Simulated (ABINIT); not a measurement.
BN (P6_3mc), treated twice.

The database entry behind the starting cell has ideal inner coordinates that were not refined, so it need not match the best structure at ambient conditions.

```xyz
4
Lattice="2.5360 0.0000 0.0000 -1.2680 2.1962 0.0000 0.0000 0.0000 4.1990" Properties=species:S:1:pos:R:3 pbc="T T T"
B     1.2680    0.7321    0.0000
B     0.0000    1.4642    2.0995
N     1.2680    0.7321    1.5746
N     0.0000    1.4642    3.6741
```

The cell and positions come from the Crystallography Open Database and are kept as given unless a step says otherwise. This is not the form that BN usually takes at ambient conditions.

The first (ABINIT, G0W0 on LDA, norm-conserving files, 6×6×4 mesh, 82 bands, screening to 149.7 eV, Godby-Needs plasmon pole) moved the gap on the mesh from 5.05 eV to 6.80 eV.

**Question.** What gap does the second give (ABINIT, G0W0 on LDA, norm-conserving files, 6×6×4 mesh, 601 bands, screening to 598.7 eV, Godby-Needs plasmon pole)?

7.13 eV, that is +0.33 eV from the first. More bands and a higher cutoff deepen the correlation part, unequally for the two edges.

The 6×6×4 mesh is coarse for this cell, which bears on the long-range parts of exchange and screening.

Measured cost of this study's runs, whether or not they are used above (ABINIT, LDA, BN, 4 atoms, cutoff 36 Ha), all on 8 MPI ranks of Arm Neoverse V1, shared host:

| run | k-mesh | bands | screening cutoff | frequencies | wall time |
| --- | --- | --- | --- | --- | --- |
| SCF | 9×9×6 | – | – | – | 5.9 s |
| states at fixed density | 6×6×4 | 609 | – | – | 19 s |
| screening | 6×6×4 | 82 | 5.5 Ha | plasmon pole | 18 s |
| G0W0 self-energy | 6×6×4 | 82 | 5.5 Ha | plasmon pole | 8.1 s |
| screening | 6×6×4 | 601 | 22 Ha | plasmon pole | 34 min |
| G0W0 self-energy | 6×6×4 | 601 | 22 Ha | plasmon pole | 31 min |

Each time is that of one step. Some steps read the files of earlier runs, which need not all be listed here.

[Paths, hosts, dates, memory and timing lines, banners, echoed tables and standing remarks are left out of the program output.]

[Logs are printed without paths, hosts, clocks, repeated set-up lines and the standing remarks that a program may print on its own settings, such as how far it seeks lower states.]

[Runs of the session that timed out or met a known fault of the program may be left out.]

[Hosts, paths, dates, database ids (printed as entryN), source tags and the programs' standing remarks are cut or masked in the printed files.]

[G0W0 gaps are taken among the corrected bands and points alone; a level outside them can change the order at an edge.]

[Where the unnamed code stands beside ABINIT at settings called matched, ABINIT's density can come from a denser mesh and the files from another edition; pairs whose starting gaps differed by over 0.03 eV were left out, so agreement reads better than it is.]
